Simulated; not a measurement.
# MgVBrClO (model structure): convergence and level of theory in optics, part 2 of 2

Aim: to see which settings the spectrum of MgVBrClO (model structure) depends on, and what each costs. The structure is a model built here, which may or may not match a known phase.

DFT, PBE+U, plane-wave PAW, default files, scalar-relativistic, independent-particle optical response without local fields.

So far. Step 4 (Functional LDA): The static polarisability goes from 1.30 to 1.37 Å, the least direct gap goes from 2.62 to 2.19 eV and the onset goes from 4.48 to 4.70 eV, at about the same cost. Step 5 (Sum at the mesh points, 9×9×1): The static polarisability stays at 1.30 Å and the least direct gap goes from 2.62 to 2.64 eV, in 48 % of the base run's time.

### 7. Spin-orbit coupling

Spin-orbit coupling splits p, d and f bands, most on heavy atoms, and doubles the states to solve for.

This step: DFT, PBE+U, plane-wave PAW, default files, with spin-orbit coupling, independent-particle optical response without local fields.

Contents of input.yaml:

```yaml
crystal:
  lattice:
    - [4.320830265, 0.0, 0.0]
    - [0.0, 3.9467557044, 0.0]
    - [0.0, 0.0, 30.5659303531]
  atoms:
    - { symbol: Br, position: [0.4993136044, 0.5, 0.374396078] }
    - { symbol: V, position: [0.4995161888, 0.0, 0.3154218914], spin: 2.0, spin_axis: [0.0, 0.0, 1.0] }
    - { symbol: Cl, position: [0.4995048208, 0.5, 0.2608767001] }
    - { symbol: Mg, position: [-0.0004413998, 0.5, 0.3112118829] }
    - { symbol: O, position: [-0.0005327242, 0.0, 0.3121007681] }
  periodic: [true, true, false]
magnetization:
  noncollinear: true
  spin_orbit: true
kpoints:
  mp_grid: { grid: [6, 7, 1] }
scf:
  occupations: { method: gaussian, width: 0.02 }
hamiltonian:
  xc: pbe
  pseudopotentials: { kind: paw_fr }
  hubbard: [{ species: V, l: d, u_eff: 3.25 }]
output:
  optics:
    e_range: [0, 12]
    de: 0.05
    sigma: 0.1
    nscf_kmesh: { grid: [10, 10, 1] }
    bands: { spectra_wanted_up_to: 12 }
```

Launch:

```console
> dft run input.yaml --threads 4 --pin off --max-ram 8192MiB --backend cpu --events-out ev --progress --plain --runs-dir out
```

Numbers of over 12 decimals in the logs are rounded to 6 here.

What it wrote:

```text
Warning: scf.convergence.dr2_threshold = 1e-7 eV is looser than 1e-11 eV, the default for `output.optics` on PAW and all-electron files: empty levels that such a close leaves unsettled move lines of the spectra; set scf.convergence.dr2_threshold to the tightest value that every SCF of the run reaches
Br: projections on atomic orbitals take those of the free atom [Ar 3d10] 4s2 4p5, of charge +0.00 (hamiltonian.pseudopotentials.projection_atoms); the dataset's partial waves leave at most 2.5e-9 of an orbital's norm unspanned inside its sphere
V: projections on atomic orbitals take those of the free atom [Ne] 3s2 3p6 3d3 4s2, of charge +0.00 (hamiltonian.pseudopotentials.projection_atoms); the dataset's partial waves leave at most 4.1e-10 of an orbital's norm unspanned inside its sphere
Cl: projections on atomic orbitals take those of the free atom [Ne] 3s2 3p5, of charge +0.00 (hamiltonian.pseudopotentials.projection_atoms); the dataset's partial waves leave at most 1.4e-11 of an orbital's norm unspanned inside its sphere
Mg: projections on atomic orbitals take those of the free atom [He] 2s2 2p6 3s2, of charge +0.00 (hamiltonian.pseudopotentials.projection_atoms); the dataset's partial waves leave at most 1.6e-11 of an orbital's norm unspanned inside its sphere
O: projections on atomic orbitals take those of the free atom [He] 2s2 2p4, of charge +0.00 (hamiltonian.pseudopotentials.projection_atoms); the dataset's partial waves leave at most 1.5e-11 of an orbital's norm unspanned inside its sphere
Engine: dft, aarch64-unknown-linux-gnu
Pseudopotentials: kind: paw_fr
Pseudopotential: Br, paw_fr, valence charge 7, recommended cutoff 420 eV (normal), Br.paw#standard-fr
Pseudopotential: V, paw_fr, valence charge 13, recommended cutoff 420 eV (normal), V.paw#standard-fr
Pseudopotential: Cl, paw_fr, valence charge 7, recommended cutoff 420 eV (normal), Cl.paw#standard-fr
Pseudopotential: Mg, paw_fr, valence charge 10, recommended cutoff 420 eV (normal), Mg.paw#standard-fr
Pseudopotential: O, paw_fr, valence charge 6, recommended cutoff 420 eV (normal), O.paw#standard-fr
Functional definition: PBE
  parameter kappa = 0.804
  parameter beta = 0.066725
  exchange = pbe_x(kappa = kappa, mu = beta*pi^2/3)
  correlation = pbe_c(beta = beta)
Crystal: 5 atoms, lattice volume = 521.249 Å³
Basis set: ecut = 420 eV, 10169 PW (Γ)
Bands: 54, of which v1, the nominal top of the filled ones, is band 43 counted from 1 (42 counted from 0)
Symmetry: 1 space group operations + 1 with time reversal
Magnetic group: BNS 6.20 (UNI 27), of the structure as read, at distance tolerance 8.0e-5 Å
k-points: 28 of 42 (time reversal used)
Projection manifold: j_resolved (fully-relativistic pseudo-atomic orbitals)
Non-local potential: Br, projectors of the file, l = 0: 2, l = 1: 4, l = 2: 4
Non-local potential: V, projectors of the file, l = 0: 3, l = 1: 4, l = 2: 6, l = 3: 2
[...]
SCF iter   6: F=—  HF=-9270.522891 eV  |F-HF|=—  |Δ(HF+E_count)|=   7.09e-2  Δρ=5.17e-4  dr2=8.52e-4  dr2_m=5.90e-5  ethr=1.37e-5  |M|=3.00e0 ∫|m|=3.17e0 μB  |m|>n=4.5e-1 m-floor=4.5e-1 τ_xc=3.6e-3 mc-row=4.5e-1 uncertified=3996  β_m=0.30  ⟨swp⟩=3.2  Hψ=3041  notcnv=0  defer=124
SCF iter   7: F=—  HF=-9270.559842 eV  |F-HF|=—  |Δ(HF+E_count)|=   3.70e-2  Δρ=3.15e-4  dr2=2.92e-4  dr2_m=8.18e-5  ethr=1.98e-6  |M|=3.00e0 ∫|m|=3.16e0 μB  |m|>n=4.6e-1 m-floor=4.6e-1 τ_xc=3.9e-3 mc-row=4.6e-1 uncertified=2849  β_m=0.30  ⟨swp⟩=2.9  Hψ=3140  notcnv=0  defer=124
SCF iter   8: F=—  HF=-9270.578666 eV  |F-HF|=—  |Δ(HF+E_count)|=   1.88e-2  Δρ=2.57e-4  dr2=2.76e-5  dr2_m=8.10e-5  ethr=6.80e-7  |M|=3.00e0 ∫|m|=3.16e0 μB  |m|>n=4.6e-1 m-floor=4.6e-1 τ_xc=4.3e-3 mc-row=4.6e-1 uncertified=1812  β_m=0.30  ⟨swp⟩=3.0  Hψ=3328  notcnv=0  defer=124
Mixer restart at iter 8: flushing history
spin-set hold released at iteration 8 (settled: charge residual and site-moment steps within their bounds): the magnetisation degrees of freedom join the quasi-Newton model from the next iteration; the mixer history was flushed
SCF iter   9: F=—  HF=-9270.588426 eV  |F-HF|=—  |Δ(HF+E_count)|=   9.76e-3  Δρ=2.49e-4  dr2=3.13e-5  dr2_m=7.59e-5  ethr=6.43e-8  |M|=3.00e0 ∫|m|=3.15e0 μB  |m|>n=4.5e-1 m-floor=4.5e-1 τ_xc=4.6e-3 mc-row=4.5e-1 uncertified=1233  β_m=0.65  ⟨swp⟩=3.6  Hψ=3373  notcnv=0  defer=124
SCF iter  10: F=—  HF=-9270.598804 eV  |F-HF|=—  |Δ(HF+E_count)|=   1.04e-2  Δρ=2.73e-4  dr2=3.38e-4  dr2_m=1.78e-5  ethr=6.43e-8  |M|=3.00e0 ∫|m|=3.14e0 μB  |m|>n=2.9e-1 m-floor=2.9e-1 τ_xc=5.6e-3 mc-row=2.9e-1 uncertified=4  β_m=0.55  ⟨swp⟩=4.4  Hψ=4109  notcnv=0  defer=124
SCF iter  11: F=—  HF=-9270.598742 eV  |F-HF|=—  |Δ(HF+E_count)|=   6.23e-5  Δρ=1.03e-4  dr2=1.72e-5  dr2_m=1.30e-5  ethr=6.43e-8  |M|=3.00e0 ∫|m|=3.14e0 μB  |m|>n=2.9e-1 m-floor=2.9e-1 τ_xc=5.8e-3 mc-row=2.9e-1 uncertified=8  β_m=0.69  ⟨swp⟩=3.4  Hψ=3527  notcnv=0  defer=124
SCF iter  12: F=—  HF=-9270.598764 eV  |F-HF|=—  |Δ(HF+E_count)|=   2.19e-5  Δρ=4.11e-5  dr2=2.77e-6  dr2_m=2.23e-6  ethr=4.00e-8  |M|=3.00e0 ∫|m|=3.13e0 μB  |m|>n=2.6e-1 m-floor=2.6e-1 τ_xc=6.1e-3 mc-row=2.6e-1  β_m=0.84  ⟨swp⟩=2.8  Hψ=2503  notcnv=0  defer=124
SCF iter  13: F=—  HF=-9270.598770 eV  |F-HF|=—  |Δ(HF+E_count)|=   6.30e-6  Δρ=1.87e-5  dr2=4.82e-6  dr2_m=1.95e-7  ethr=6.44e-9  |M|=3.00e0 ∫|m|=3.13e0 μB  |m|>n=2.6e-1 m-floor=2.6e-1 τ_xc=6.4e-3 mc-row=2.6e-1  β_m=0.71  ⟨swp⟩=3.0  Hψ=2968  notcnv=0  defer=124
SCF iter  14: F=—  HF=-9270.598770 eV  |F-HF|=—  |Δ(HF+E_count)|=   3.41e-7  Δρ=6.89e-6  dr2=1.03e-7  dr2_m=9.18e-8  ethr=2.33e-10  |M|=3.00e0 ∫|m|=3.13e0 μB  |m|>n=2.5e-1 m-floor=2.5e-1 τ_xc=6.6e-3 mc-row=2.5e-1  β_m=0.86  ⟨swp⟩=24.2  Hψ=10511  notcnv=0
SCF iter  15: F=—  HF=-9270.598771 eV  |F-HF|=—  |Δ(HF+E_count)|=   6.89e-7  Δρ=5.03e-6  dr2=7.55e-8  dr2_m=4.70e-8  ethr=2.33e-10  |M|=3.00e0 ∫|m|=3.13e0 μB  |m|>n=2.5e-1 m-floor=2.5e-1 τ_xc=6.7e-3 mc-row=2.5e-1  β_m=0.93  ⟨swp⟩=5.5  Hψ=4647  notcnv=0
SCF iter  16: F=-9270.598771 eV  HF=-9270.598771 eV  |F-HF|=2.47e-9  |Δ(HF+E_count)|=   5.48e-7  Δρ=2.46e-6  dr2=3.46e-8  dr2_m=1.16e-8  ethr=1.76e-10  |M|=3.00e0 ∫|m|=3.13e0 μB  |m|>n=2.5e-1 m-floor=2.5e-1 τ_xc=7.0e-3 mc-row=2.5e-1  ⟨swp⟩=6.1  Hψ=4728  notcnv=0
SCF 1 converged in 16 iterations: F = -9270.598771 eV  dr2 = 3.46e-8
[...]
NSCF: frozen V_eff on 60 k-points
```

Elapsed: 25 min, on 4 threads of Arm Neoverse V2, shared host; peak memory 6.7 GiB.

The run was cut off at the time limit after its SCF cycle had converged; no result of it is taken.

### 8. Settings drawn wide

A setting or two is moved away from the usual value to see whether the spectrum cares.

This step: DFT, PBE+U, plane-wave PAW, default files, scalar-relativistic, independent-particle optical response without local fields.

input.yaml, the sections that differ from step 7:

```yaml
crystal:
  lattice:
    - [4.320830265, 0.0, 0.0]
    - [0.0, 3.9467557044, 0.0]
    - [0.0, 0.0, 30.5659303531]
  atoms:
    - { symbol: Br, position: [0.4993136044, 0.5, 0.374396078] }
    - { symbol: V, position: [0.4995161888, 0.0, 0.3154218914], spin: 2.0 }
    - { symbol: Cl, position: [0.4995048208, 0.5, 0.2608767001] }
    - { symbol: Mg, position: [-0.0004413998, 0.5, 0.3112118829] }
    - { symbol: O, position: [-0.0005327242, 0.0, 0.3121007681] }
  periodic: [true, true, false]
magnetization:
  spin_polarized: true
hamiltonian:
  xc: pbe
  pseudopotentials: { kind: paw }
  hubbard: [{ species: V, l: d, u_eff: 3.25 }]
basis:
  ecutwfc: "14.7 Ry"
accuracy: medium
# kpoints, scf, output: as in step 7
```

What it wrote:

```text
Warning: basis.ecutwfc = 200.003689 eV is below the records' recommended 420 eV, and the density's cutoff is lower with it unless basis.ecutrho_ratio is high enough to keep the records' density cutoff: compare with a run at a higher cutoff
Warning: basis.ecutrho_ratio 4 (ecutrho = 800.014756 eV, dense FFT grid 20×20×144): the grid does not resolve the core-correction charge of Br (measure 0.42 e/Å^2.5), O (0.26), V (0.12); warned from 0.08. The energy and each atom's force then go with where the atoms sit on the grid: [figures from the program's tests cut] If this deck is also warned that a cutoff or its ratio is below what is recommended, mend that be [...]
[...]
Crystal: 5 atoms, lattice volume = 521.249 Å³
Basis set: ecut = 200.003689 eV, 3355 PW (Γ)
Bands: 28, of which v1, the nominal top of the filled ones, is band 22 counted from 1 (21 counted from 0)
Symmetry: 2 space group operations
[...]
k-points: 16 of 42 (time reversal used)
[...]
Starting moments: Σ|m| = 2 μB on 1 of 5 sites
[...]
SCF iter   1: F=—  HF=-9253.782642 eV  |F-HF|=—  |Δ(HF+E_count)|=         —  Δρ=2.23e-2 (↑2.23e-2 ↓1.88e-2)  dr2=5.59e0  dr2_m=5.05e-1  M=3.000 μB ∫|m|=3.146 μB  β_m=1.00  ethr=3.10e-3  ⟨swp⟩=16.1  Hψ=6279  notcnv=0
[...]
SCF iter  18: F=-9253.802172 eV  HF=-9253.802172 eV  |F-HF|=4.00e-11  |Δ(HF+E_count)|=  1.27e-11  Δρ=9.59e-9 (↑9.59e-9 ↓6.70e-9)  dr2=2.71e-13  dr2_m=2.62e-13  M=3.000 μB ∫|m|=3.165 μB  ethr=1.00e-12  ⟨swp⟩=2.5  Hψ=2515  notcnv=0
SCF 1 converged in 18 iterations: F = -9253.802172 eV  dr2 = 2.71e-13
[...]
Symmetry: 1 space group operations
k-points: 22 of 42 (time reversal used)
[...]
SCF iter   1: F=—  HF=-9253.802172 eV  |F-HF|=—  |Δ(HF+E_count)|=         —  Δρ=9.69e-9 (↑9.69e-9 ↓7.36e-9)  dr2=4.68e-13  dr2_m=2.36e-13  M=3.000 μB ∫|m|=3.165 μB  ethr=5.90e-11  ⟨swp⟩=1.0  Hψ=19088  notcnv=0
eigensolver tolerance schedule: the retry pair's looser diagonalisation over-reported the residual by 54240.20 of it (diagonalisation noise at an unbounded share of the residual, at the tolerance the schedule requests for it); recorded, not acted on — ethr = c·dr2/N_el stays at c = 1.0e-1
[...]
an SCF along what the orbitals of the run's state read of its open shells (or to have them read: on a GPU, or by another smearing), with 1 of the crystal's symmetry operations given up (22 k-points in place of 16), reached no lower state that the run goes on to. This is no proof of a minimum
[...]
output.optics: what the bands over the 85 summed would add to eps1, eps2 and the energy-loss function is held between a lower and an upper bound (6 Lanczos steps). eps1, eps2 and their loss function (loss_summed_bands) are given on every row as the summed bands alone make them. Along an axis, on a row where the two bounds hold the loss function to about 1 % of the greater of itself and 0.5 % of |1/eps|, its cell (loss_completed) is given, with the completed eps1 and eps2 that it is formed of (a cell that is left empty reads nan in the table and null in the record). The two bounds hold it so along every axis on all 241 rows up to 12.000 eV. [rest of the remark cut]
SCF converged after 18 iterations
Magnetization: 3.0000 μB (23.0000 up, 20.0000 down)
Absolute magnetization: 3.1630 μB (∫|ρ↑−ρ↓|, with the PAW one-centre terms)
[...]
Per-site moments (μB) at R_I (Å): [(-0.015285, 1.102509), (2.275087, 0.892067), (-0.00529779, 1.065645), (0.00192861, 0.814096), (0.029818, 0.814096)]
Free energy (F): -9253.802172 eV
[...]
Internal energy: -9253.802172 eV  (E = F + TS)
E sigma→0 (E₀):  -9253.802172 eV
Fermi energy:    -4.279292 eV
[...]
--- Band table (eV; the first three rows and the last of 32) ---
  k-point 0 ↑: bands = [... 18 lower, -7.7409, -7.6393, -7.4834, -7.2294, -6.5261, -2.9709, -2.8296, -2.6506, ... 2 higher]
  k-point 1 ↑: bands = [... 18 lower, -8.0271, -7.3558, -7.3054, -7.0370, -6.5828, -3.0114, -2.8835, -2.2702, ... 2 higher]
  k-point 2 ↑: bands = [... 18 lower, -8.3012, -7.1930, -7.0698, -6.9804, -6.7211, -3.0980, -2.7664, -1.4528, ... 2 higher]
  k-point 15 ↓: bands = [... 18 lower, -8.0267, -7.5875, -1.5139, -1.4284, -1.3163, -0.6738, -0.4813, -0.0322, ... 2 higher]
  the weakly bound empty levels are not read free of the cell's end (hubbard_term)
Occupation matrices written to <dir>
```

Elapsed: 90 s, on 4 threads; peak memory 2 GiB.

The run finished with changed settings (basis.ecutwfc = "14.7 Ry" and accuracy = "medium"); it serves as a test.

The static polarisability stays at 1.30 Å, the least direct gap goes from 2.62 to 2.41 eV and the onset goes from 4.48 to 3.59 eV, in 33 % of the base run's time.

The absorbance of the free sheet, E ∥ x has structure finer than the step of the table below, so its rows give means over 0.5 eV, whole bins alone (the curve runs from 0 to 12 eV). Peaks (eV: height): sound run 6.40: 11.0, 8.15: 11.5, 8.80: 11.6, 9.85: 11.6, 11.05: 13.3; this run 6.15: 9.21, 8.25: 10.5, 8.85: 11.8, 11.00: 12.3.

The runs together, line E ∥ x. Table of absorbance of the free sheet, E ∥ x by photon energy; means over each step:

| photon energy (eV) | sound run (%) | this run (%) |
| --- | --- | --- |
| 2.0 | 0 | 2.3e-5 |
| 2.5 | 0.0105 | 0.0155 |
| 3.0 | 0.0152 | 0.0168 |
| 3.5 | 0.135 | 0.286 |
| 4.0 | 0.360 | 0.432 |
| 4.5 | 0.359 | 0.598 |
| 5.0 | 1.42 | 2.57 |
| 5.5 | 3.84 | 4.77 |
| 6.0 | 6.26 | 7.81 |
| 6.5 | 9.59 | 7.67 |
| 7.0 | 6.70 | 5.79 |
| 7.5 | 7.11 | 6.38 |
| 8.0 | 10.1 | 8.36 |
| 8.5 | 9.45 | 9.43 |
| 9.0 | 10.3 | 10.2 |
| 9.5 | 9.92 | 9.42 |
| 10.0 | 10.6 | 9.97 |
| 10.5 | 10.3 | 10.5 |
| 11.0 | 12.3 | 11.7 |
| 11.5 | 9.72 | 9.79 |

### 9. The ladder

Missteps, static runs and runs along another axis are left out of this table.

Times are for 4 threads of Arm Neoverse V2, shared host. The series side by side:

| no. | run | least direct gap on the mesh (eV) | static polarisability along x (Å) | time | memory (GiB) |
| --- | --- | --- | --- | --- | --- |
| 1 | spectrum | 2.619 | 1.300 | 4.5 min | 3.3 |
| 2 | functional LDA | 2.186 | 1.374 | 4.6 min | 3.4 |
| 3 | sum at the mesh points, 9×9×1 (k not converged) | 2.639 | 1.300 | 2.1 min | 2.5 |

### 10. Summary of results

| Quantity | Value |
| --- | --- |
| static polarisability along x | 1.30 Å |
| onset (0.5 % absorbance, or the direct gap if higher) | 4.48 eV |
| strongest absorbance peak | 11.1 eV |
| peak absorbance | 13.3 % |

The static polarisability, missteps apart, moves most in “functional LDA” (+6 %). It changes by under 1 % in “sum at the mesh points, 9×9×1”. The absorbance passes 0.5 % only at 4.48 eV, 1.86 eV above the least direct gap: the lowest transitions are weak or forbidden for this polarisation, or few states take part. Across the runs of step 9 the least direct gap on the mesh runs from 2.19 eV (functional LDA) to 2.64 eV (sum at the mesh points, 9×9×1 (k not converged)), while the wall time spans a factor of 2.1. Excitons and phonon-assisted transitions are missing, and so are local fields. In the base run ε includes the program's bounded estimate of what the bands above those summed add. The magnetic state comes from one start and need not be the lowest. In the base run the cell is 30.6 Å high, and the in-plane polarisability is (ε − 1) times that height over 4π; a run in another cell uses its own height. Besides steps told in other documents, this task had 1 step that ran out of time; those not told in a step above aren't shown.

[Logs are printed without paths, hosts, clocks, repeated set-up lines and the standing remarks that a program may print on its own settings, such as how far it seeks lower states.]

[Hosts, paths, dates, database ids (printed as entryN), source tags and the programs' standing remarks are cut or masked in the printed files.]
